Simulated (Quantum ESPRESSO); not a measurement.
# BP (F-43m): phonons against volume, part 2 of 9

Wanted: mode Grüneisen parameters of BP and a free-energy fit over volumes.

Measurements to reproduce:
- volume expansion coefficient 9.6 1e-6/K near room temperature (given in “Thermal expansion coefficients of high thermal conducting BAs and BP materials (three times its linear coefficient)”, 2019, arxiv:1906.04101)

Quantum ESPRESSO 7.5; DFT PBE, scalar-relativistic, plane waves, GBRV ultrasoft pseudopotentials.

So far. Step 2 (A first coarse run): The start is under 1.1 GPa at this level and looks like an insulator or semiconductor on this mesh.

## 3. Relaxation

The vibrations must be taken about the equilibrium of this functional, not about the starting cell, so the structure is relaxed.

Input file relax.in:

```
 &control
    calculation='vc-relax',
    prefix='x',
    outdir='./tmp',
    pseudo_dir='./pseudo',
    tprnfor=.true.,
    tstress=.true.,
    forc_conv_thr=2.0d-05,
    etot_conv_thr=1.0d-07,
    nstep=40,
 /
 &system
    ibrav=0,
    nat=2,
    ntyp=2,
    ecutwfc=40.0,
    ecutrho=240.0,
    occupations='fixed',
    nbnd=6,
 /
 &electrons
    conv_thr=1.0d-11,
    mixing_beta=0.7,
    electron_maxstep=100,
 /
 &ions
 /
 &cell
    press_conv_thr=0.1,
 /
ATOMIC_SPECIES
 B      10.8100  B.upf
 P      30.9738  P.upf
CELL_PARAMETERS angstrom
     0.000000000    2.269000000    2.269000000
     2.269000000    0.000000000    2.269000000
     2.269000000    2.269000000    0.000000000
ATOMIC_POSITIONS crystal
 B      0.000000000   0.000000000   0.000000000
 P      0.250000000   0.250000000   0.250000000
K_POINTS automatic
 10 10 10 0 0 0
```

Started as:

```sh
> OMP_NUM_THREADS=1 mpirun -n 8 pw.x -nk 8 -in relax.in > relax.out
```

The program printed:

```text
[banner, memory and clock lines left out]
Program PWSCF v.7.5

     Message from routine setup:
     using ibrav=0 with symmetry is DISCOURAGED, use correct ibrav instead

     G-vector sticks info

     bravais-lattice index     =            0
     lattice parameter (alat)  =       6.0638  a.u.
     unit-cell volume          =     157.6631 (a.u.)^3
     number of atoms/cell      =            2
     number of atomic types    =            2
     number of electrons       =         8.00
     number of Kohn-Sham states=            6
     kinetic-energy cutoff     =      40.0000  Ry
     charge density cutoff     =     240.0000  Ry
     scf convergence threshold =      1.0E-11
     mixing beta               =       0.7000
     number of iterations used =            8  plain     mixing
     energy convergence thresh.=      1.0E-07
     force convergence thresh. =      2.0E-05
     press convergence thresh. =      1.0E-01
     Exchange-correlation=  SLA  PW   PBX  PBC
                           (   1   4   3   4   0   0   0)
     nstep                     =           40

     celldm(1)=   6.063849  celldm(2)=   0.000000  celldm(3)=   0.000000
     celldm(4)=   0.000000  celldm(5)=   0.000000  celldm(6)=   0.000000

     crystal axes: (cart. coord. in units of alat)
               a(1) = (   0.000000   0.707107   0.707107 )
               a(2) = (   0.707107   0.000000   0.707107 )
               a(3) = (   0.707107   0.707107   0.000000 )

     reciprocal axes: (cart. coord. in units 2 pi/alat)
               b(1) = ( -0.707107  0.707107  0.707107 )
               b(2) = (  0.707107 -0.707107  0.707107 )
               b(3) = (  0.707107  0.707107 -0.707107 )

     PseudoPot. # 1 for B  read from file:
     ./pseudo/B.upf
     Pseudo is Ultrasoft + core correction, Zval =  3.0
     Using radial grid of  781 points,  4 beta functions with:
                l(1) =   0
                l(2) =   0
                l(3) =   1
                l(4) =   1
     Q(r) pseudized with  8 coefficients,  rinner =    1.100   1.100   1.100

     PseudoPot. # 2 for P  read from file:
     ./pseudo/P.upf
     Pseudo is Ultrasoft + core correction, Zval =  5.0
     Using radial grid of  903 points,  6 beta functions with:
                l(1) =   0
                l(2) =   0
                l(3) =   1
                l(4) =   1
                l(5) =   2
                l(6) =   2
     Q(r) pseudized with  8 coefficients,  rinner =    1.300   1.300   1.300
                                                       1.300   1.300

     atomic species   valence    mass     pseudopotential
     B                 3.00    10.81000     B ( 1.00)
     P                 5.00    30.97380     P ( 1.00)

     24 Sym. Ops. (no inversion) found

   Cartesian axes

     site n.     atom                  positions (alat units)
         1        B      tau(   1) = (   0.0000000   0.0000000   0.0000000  )
         2        P      tau(   2) = (   0.3535534   0.3535534   0.3535534  )

     number of k points=    47
                       cart. coord. in units 2pi/alat
        k(    1) = (   0.0000000   0.0000000   0.0000000), wk =   0.0020000
        k(    2) = (   0.0707107   0.0707107  -0.0707107), wk =   0.0160000
        k(    3) = (   0.1414214   0.1414214  -0.1414214), wk =   0.0160000
        k(    4) = (   0.2121320   0.2121320  -0.2121320), wk =   0.0160000
        k(    5) = (   0.2828427   0.2828427  -0.2828427), wk =   0.0160000
        k(    6) = (  -0.3535534  -0.3535534   0.3535534), wk =   0.0080000
        k(    7) = (   0.1414214  -0.0000000   0.0000000), wk =   0.0120000
        k(    8) = (   0.2121320   0.0707107  -0.0707107), wk =   0.0480000
        k(    9) = (   0.2828427   0.1414214  -0.1414214), wk =   0.0480000
        k(   10) = (   0.3535534   0.2121320  -0.2121320), wk =   0.0480000
        k(   11) = (  -0.2828427  -0.4242641   0.4242641), wk =   0.0480000
        k(   12) = (  -0.2121320  -0.3535534   0.3535534), wk =   0.0480000
        k(   13) = (  -0.1414214  -0.2828427   0.2828427), wk =   0.0480000
        k(   14) = (  -0.0707107  -0.2121320   0.2121320), wk =   0.0480000
        k(   15) = (   0.0000000  -0.1414214   0.1414214), wk =   0.0240000
        k(   16) = (   0.2828427  -0.0000000   0.0000000), wk =   0.0120000
[...]
Dense  grid:     9841 G-vectors     FFT dimensions: (  30,  30,  30)

     Smooth grid:     5329 G-vectors     FFT dimensions: (  25,  25,  25)

     Initial potential from superposition of free atoms

     starting charge       7.9996, renormalised to       8.0000
     Starting wfcs are    8 randomized atomic wfcs

     per-process dynamical memory:    16.5 Mb

     Self-consistent Calculation

     iteration #  1     ecut=    40.00 Ry     beta= 0.70
     Davidson diagonalization with overlap
     ethr =  1.00E-02,  avg # of iterations =  3.1

     total energy              =     -21.93919063 Ry
     estimated scf accuracy    <       0.15180764 Ry

     iteration #  2     ecut=    40.00 Ry     beta= 0.70
     Davidson diagonalization with overlap
     ethr =  1.90E-03,  avg # of iterations =  2.0

     total energy              =     -21.96933347 Ry
     estimated scf accuracy    <       0.02325198 Ry

     iteration #  3     ecut=    40.00 Ry     beta= 0.70
     Davidson diagonalization with overlap
     ethr =  2.91E-04,  avg # of iterations =  2.1

     total energy              =     -21.97316876 Ry
     estimated scf accuracy    <       0.00041969 Ry

     iteration #  4     ecut=    40.00 Ry     beta= 0.70
     Davidson diagonalization with overlap
     ethr =  5.25E-06,  avg # of iterations =  5.3

     total energy              =     -21.97338239 Ry
     estimated scf accuracy    <       0.00013340 Ry

     iteration #  5     ecut=    40.00 Ry     beta= 0.70
     Davidson diagonalization with overlap
     ethr =  1.67E-06,  avg # of iterations =  4.7

     total energy              =     -21.97344295 Ry
     estimated scf accuracy    <       0.00000602 Ry

     iteration #  6     ecut=    40.00 Ry     beta= 0.70
     Davidson diagonalization with overlap
     ethr =  7.52E-08,  avg # of iterations =  3.7

     total energy              =     -21.97344999 Ry
     estimated scf accuracy    <       0.00000012 Ry

     iteration #  7     ecut=    40.00 Ry     beta= 0.70
     Davidson diagonalization with overlap
     ethr =  1.51E-09,  avg # of iterations =  4.0

     total energy              =     -21.97345012 Ry
     estimated scf accuracy    <          9.8E-09 Ry

     iteration #  8     ecut=    40.00 Ry     beta= 0.70
     Davidson diagonalization with overlap
[...]
Using radial grid of  781 points,  4 beta functions with:
                l(1) =   0
                l(2) =   0
                l(3) =   1
                l(4) =   1
     Q(r) pseudized with  8 coefficients,  rinner =    1.100   1.100   1.100

     PseudoPot. # 2 for P  read from file:
     ./pseudo/P.upf
     Pseudo is Ultrasoft + core correction, Zval =  5.0
     Using radial grid of  903 points,  6 beta functions with:
                l(1) =   0
                l(2) =   0
                l(3) =   1
                l(4) =   1
                l(5) =   2
                l(6) =   2
     Q(r) pseudized with  8 coefficients,  rinner =    1.300   1.300   1.300
                                                       1.300   1.300

     atomic species   valence    mass     pseudopotential
     B                 3.00    10.81000     B ( 1.00)
     P                 5.00    30.97380     P ( 1.00)

     24 Sym. Ops. (no inversion) found

   Cartesian axes

     site n.     atom                  positions (alat units)
         1        B      tau(   1) = (   0.0000000  -0.0000000  -0.0000000  )
         2        P      tau(   2) = (   0.3542157   0.3542157   0.3542157  )

     number of k points=    47
                       cart. coord. in units 2pi/alat
[...]
k(   40) = (   0.0000000  -0.2823139   0.4234708), wk =   0.0480000
        k(   41) = (  -0.1411569  -0.5646277   0.7057846), wk =   0.0480000
        k(   42) = (  -0.0705785  -0.4940492   0.6352062), wk =   0.0960000
        k(   43) = (  -0.0000000  -0.4234708   0.5646277), wk =   0.0480000
        k(   44) = (  -0.7057846   0.1411569  -0.0000000), wk =   0.0240000
        k(   45) = (  -0.1411569  -0.4234708   0.7057846), wk =   0.0480000
        k(   46) = (  -0.0705785  -0.3528923   0.6352062), wk =   0.0480000
        k(   47) = (  -0.7057846   0.2823139   0.0000000), wk =   0.0240000

     Dense  grid:     9841 G-vectors     FFT dimensions: (  30,  30,  30)

     Smooth grid:     5521 G-vectors     FFT dimensions: (  25,  25,  25)

     Initial potential from superposition of free atoms

     starting charge       7.9996, renormalised to       8.0000
     Starting wfcs are    8 randomized atomic wfcs

     per-process dynamical memory:    21.6 Mb

     Self-consistent Calculation

[...]
c_bands:  1 eigenvalues not converged
[...]
total energy              =     -21.97336664 Ry
[...]
iteration #  4     ecut=    40.00 Ry     beta= 0.70
     Davidson diagonalization with overlap
     ethr =  4.38E-06,  avg # of iterations =  3.8

     total energy              =     -21.97346878 Ry
     estimated scf accuracy    <       0.00004668 Ry

     iteration #  5     ecut=    40.00 Ry     beta= 0.70
     Davidson diagonalization with overlap
     ethr =  5.83E-07,  avg # of iterations =  2.1

     total energy              =     -21.97347863 Ry
     estimated scf accuracy    <       0.00000025 Ry

     iteration #  6     ecut=    40.00 Ry     beta= 0.70
     Davidson diagonalization with overlap
     ethr =  3.07E-09,  avg # of iterations =  6.6

     total energy              =     -21.97347963 Ry
     estimated scf accuracy    <       0.00000008 Ry

     iteration #  7     ecut=    40.00 Ry     beta= 0.70
     Davidson diagonalization with overlap
     ethr =  1.01E-09,  avg # of iterations =  2.0

     total energy              =     -21.97347964 Ry
     estimated scf accuracy    <          2.8E-09 Ry

     iteration #  8     ecut=    40.00 Ry     beta= 0.70
     Davidson diagonalization with overlap
     ethr =  3.52E-11,  avg # of iterations =  4.2

     total energy              =     -21.97347965 Ry
     estimated scf accuracy    <          6.3E-11 Ry

     iteration #  9     ecut=    40.00 Ry     beta= 0.70
     Davidson diagonalization with overlap
     ethr =  7.89E-13,  avg # of iterations =  4.7

     total energy              =     -21.97347965 Ry
     estimated scf accuracy    <          2.4E-11 Ry

     iteration # 10     ecut=    40.00 Ry     beta= 0.70
     Davidson diagonalization with overlap
     ethr =  2.96E-13,  avg # of iterations =  2.8

     total energy              =     -21.97347965 Ry
     estimated scf accuracy    <          5.7E-11 Ry

     iteration # 11     ecut=    40.00 Ry     beta= 0.70
     Davidson diagonalization with overlap
     ethr =  2.96E-13,  avg # of iterations =  2.1

     End of self-consistent calculation

          k = 0.0000 0.0000 0.0000 (   645 PWs)   bands (ev):

[...]
k = 0.0000-0.1412 0.1412 (   676 PWs)   bands (ev):

[...]
k = 0.2823 0.0000-0.0000 (   681 PWs)   bands (ev):

[...]
k = 0.3529 0.0706-0.0706 (   678 PWs)   bands (ev):

[...]
k = 0.4235 0.1412-0.1412 (   676 PWs)   bands (ev):

[...]
k = 0.0000-0.2823 0.2823 (   670 PWs)   bands (ev):

[...]
k = 0.4235-0.0000 0.0000 (   681 PWs)   bands (ev):

[...]
k = 0.4940 0.0706-0.0706 (   682 PWs)   bands (ev):

[...]
k = 0.5646 0.0000-0.0000 (   676 PWs)   bands (ev):

[...]
k = 0.0000-0.5646 0.5646 (   682 PWs)   bands (ev):

[...]
k =-0.7058 0.0000 0.0000 (   692 PWs)   bands (ev):

[...]
k = 0.2823 0.1412-0.0000 (   677 PWs)   bands (ev):

[...]
k = 0.3529 0.2117-0.0706 (   677 PWs)   bands (ev):

[...]
k = 0.4235 0.1412-0.0000 (   676 PWs)   bands (ev):

[...]
k =-0.2117-0.4940 0.6352 (   673 PWs)   bands (ev):

[...]
k =-0.1412-0.4235 0.5646 (   681 PWs)   bands (ev):

[...]
k =-0.0706-0.3529 0.4940 (   680 PWs)   bands (ev):

[...]
k = 0.0000-0.2823 0.4235 (   675 PWs)   bands (ev):

[...]
k =-0.1412-0.5646 0.7058 (   676 PWs)   bands (ev):

[...]
k =-0.0706-0.4940 0.6352 (   683 PWs)   bands (ev):

[...]
k =-0.0000-0.4235 0.5646 (   685 PWs)   bands (ev):

    -1.5679   1.2101   2.9248   5.2823  12.4970  16.3449

          k =-0.7058 0.1412-0.0000 (   678 PWs)   bands (ev):

    -1.3565   0.7418   4.4754   4.5178  11.5408  11.9507

          k =-0.1412-0.4235 0.7058 (   676 PWs)   bands (ev):

    -2.0393   1.6718   3.5246   4.8697  13.7423  14.8215

          k =-0.0706-0.3529 0.6352 (   686 PWs)   bands (ev):

    -1.4796   1.1872   3.2811   4.5011  14.0387  15.3201

          k =-0.7058 0.2823 0.0000 (   686 PWs)   bands (ev):

    -1.2022   1.0488   3.6459   3.8155  13.7495  14.5384

     highest occupied, lowest unoccupied level (ev):     9.1384   10.3983

!    total energy              =     -21.97347965 Ry
     estimated scf accuracy    <          2.9E-15 Ry

     The total energy is the sum of the following terms:
     one-electron contribution =       6.68380155 Ry
     hartree contribution      =       1.27270789 Ry
     xc contribution           =      -8.98598378 Ry
     ewald contribution        =     -20.94400531 Ry

     convergence has been achieved in  11 iterations

     Forces acting on atoms (cartesian axes, Ry/au):

     atom    1 type  1   force =     0.00000000    0.00000000   -0.00000000
     atom    2 type  2   force =     0.00000000   -0.00000000   -0.00000000

     Total force =     0.000000     Total SCF correction =     0.000000

     Computing stress (Cartesian axis) and pressure

          total   stress  (Ry/bohr**3)                   (kbar)     P=        0.02
   0.00000013   0.00000000  -0.00000000            0.02        0.00       -0.00
  -0.00000000   0.00000013  -0.00000000           -0.00        0.02       -0.00
  -0.00000000  -0.00000000   0.00000013           -0.00       -0.00        0.02

     XML data file, charge density, pseudopotentials, collected wavefunctions
```

The job ended after 4.1 s (8 MPI ranks of Arm Neoverse V1, shared host; 32 s of CPU time).

The steps of the relaxation:

| step | energy less that of the first step (eV) | largest force (eV/Å) | volume (Å³) |
| --- | --- | --- | --- |
| 1 | 0.0000 | 0.0000 | 23.36 |
| 2 | -0.0004 | 0.0000 | 23.47 |
| 3 | -0.0004 | 0.0000 | 23.49 |
| 4 | -0.0004 | 0.0000 | 23.49 |
| 5 | -0.0004 | 0.0000 | 23.49 |

| conventional cell, symmetrised | before | after | change |
| --- | --- | --- | --- |
| a (Å) | 4.538 | 4.547 | +0.2 % |
| b (Å) | 4.538 | 4.547 | +0.2 % |
| c (Å) | 4.538 | 4.547 | +0.2 % |
| volume (Å³/atom) | 11.68 | 11.75 | +0.6 % |

Final coordinates:

```cif
data_structure
_symmetry_space_group_name_H-M 'P 1'
_symmetry_Int_Tables_number 1
_cell_length_a 3.2149
_cell_length_b 3.2149
_cell_length_c 3.2149
_cell_angle_alpha 60.000
_cell_angle_beta 60.000
_cell_angle_gamma 60.000
_cell_volume 23.49
loop_
_atom_site_label
_atom_site_type_symbol
_atom_site_fract_x
_atom_site_fract_y
_atom_site_fract_z
_atom_site_occupancy
B1 B 0.00000 0.00000 0.00000 1
P2 P 0.25000 0.25000 0.25000 1
```

Numbers from this step:

| Property | Result |
| --- | --- |
| volume per atom | 11.75 Å³ |
| pressure | 0.002 GPa |
| gap on the k-mesh | 1.260 eV |

After the last step pw.x solved the final cell once more on a basis chosen for it, which moves the energy without moving the atoms.

(Part 2 of 9 ends here.)

[Logs are printed without paths, hosts, clocks, repeated set-up lines and the standing remarks that a program may print on its own settings, such as how far it seeks lower states.]

[Hosts, paths, dates, database ids (printed as entryN), source tags and the programs' standing remarks are cut or masked in the printed files.]

[A step with changed settings may run another functional than the one named; its input shows which.]

[Of the runs on displaced cells, only some may be shown.]
